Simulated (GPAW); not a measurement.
Li2TiO3 (Immm) has these O sites:
A. atom 2: 2 Ti at 1.99 Å, 2 Li at 2.00 Å and 2 Li at 2.22 Å (distorted octahedral, site symmetry mm2), then 1 O at 2.68 Å and 4 O at 2.82 Å
B. atom 4: 2 Ti at 1.99 Å and 4 Li at 2.13 Å (distorted octahedral, site symmetry mmm), then 8 O at 2.82 Å and 2 O at 2.95 Å

Their O K edges were computed (GPAW, LDA + U (Ti 3 eV), full core hole (charged cell), 12-atom cell with 5.0 Å between holes, 5×5×5 k points, dipole transitions, Gaussian full width 0.9 eV up to 4 eV, rising linearly to 3.5 eV at 25 eV) and are given in random order.

On one photon-energy scale, from the lowest onset; each scaled to a mean of 1 over its first 20 eV.

| E (eV) | spectrum 1 | spectrum 2 |
| --- | --- | --- |
| -2.0 | 0.00 | 0.00 |
| -1.4 | 0.00 | 0.00 |
| -0.8 | 0.00 | 0.00 |
| -0.2 | 0.05 | 0.05 |
| 0.4 | 0.51 | 0.47 |
| 1.0 | 1.26 | 1.32 |
| 1.6 | 1.01 | 1.21 |
| 2.2 | 0.47 | 0.65 |
| 2.8 | 1.08 | 0.92 |
| 3.4 | 1.66 | 0.83 |
| 4.0 | 0.53 | 1.25 |
| 4.6 | 0.23 | 0.47 |
| 5.2 | 0.20 | 0.13 |
| 5.8 | 0.45 | 0.32 |
| 6.4 | 0.96 | 0.71 |
| 7.0 | 1.34 | 1.16 |
| 7.6 | 1.53 | 1.51 |
| 8.2 | 1.64 | 1.74 |
| 8.8 | 1.71 | 1.86 |
| 9.4 | 1.80 | 2.04 |
| 10.0 | 1.86 | 2.12 |
| 10.6 | 1.69 | 1.93 |
| 11.2 | 1.37 | 1.75 |
| 11.8 | 1.20 | 1.69 |
| 12.4 | 1.23 | 1.58 |
| 13.0 | 1.28 | 1.38 |
| 13.6 | 1.26 | 1.15 |
| 14.2 | 1.19 | 0.94 |
| 14.8 | 1.07 | 0.74 |
| 15.4 | 0.90 | 0.59 |
| 16.0 | 0.74 | 0.50 |
| 16.6 | 0.63 | 0.47 |
| 17.2 | 0.57 | 0.44 |
| 17.8 | 0.52 | 0.39 |
| 18.4 | 0.46 | 0.33 |
| 19.0 | 0.41 | 0.29 |
| 19.6 | 0.36 | 0.27 |
| 20.2 | 0.32 | 0.27 |
| 20.8 | 0.30 | 0.30 |
| 21.4 | 0.30 | 0.34 |
| 22.0 | 0.31 | 0.39 |
| 22.6 | 0.33 | 0.45 |
| 23.2 | 0.36 | 0.51 |
| 23.8 | 0.40 | 0.57 |
| 24.4 | 0.44 | 0.61 |
| 25.0 | 0.49 | 0.63 |
| 25.6 | 0.53 | 0.65 |
| 26.2 | 0.59 | 0.67 |
| 26.8 | 0.66 | 0.71 |
| 27.4 | 0.74 | 0.76 |
| 28.0 | 0.84 | 0.82 |
| 28.6 | 0.94 | 0.88 |
| 29.2 | 1.04 | 0.93 |
| 29.8 | 1.14 | 0.98 |
| 30.4 | 1.22 | 1.02 |
| 31.0 | 1.30 | 1.06 |
| 31.6 | 1.36 | 1.12 |

Q: Which spectrum belongs to which site?

Spectrum 1 is A (onset at +0.27 eV, maxima 0.9 eV (1.32), 3.0 eV (1.74) and 9.7 eV (1.86) above its own zero). Spectrum 2 is B (onset at +0.00 eV, maxima 1.3 eV (1.45), 4.0 eV (1.25) and 9.9 eV (2.13) above its own zero).

Wall times of the underlying runs (GPAW, LDA+U, Li2TiO3, cutoff 500 eV), all on 2 MPI ranks of Arm Neoverse V1, shared host:

| run | atoms | k-mesh | spectrum's k-mesh | empty bands | core hole | runs | wall time |
| --- | --- | --- | --- | --- | --- | --- | --- |
| SCF | 6 | 10×10×10 | – | – | – | 1 | 2.4 min |
| core-level spectrum | 12 | 4×4×4 | 5×5×5 | 77 | FCH | 2 | 3.5 to 5.3 min each |

[Hosts, paths, dates, database ids (printed as entryN), source tags and the programs' standing remarks are cut or masked in the printed files.]

[Lists of maxima count a maximum above −3 eV only where it reaches 4 % of the highest in the window and stands out from its surroundings by 2 % of it (1.5 % where it reaches 55 %); shoulders and weaker maxima are passed over, and of the rest the first, up to two pre-edge ones and the few strongest are named.]
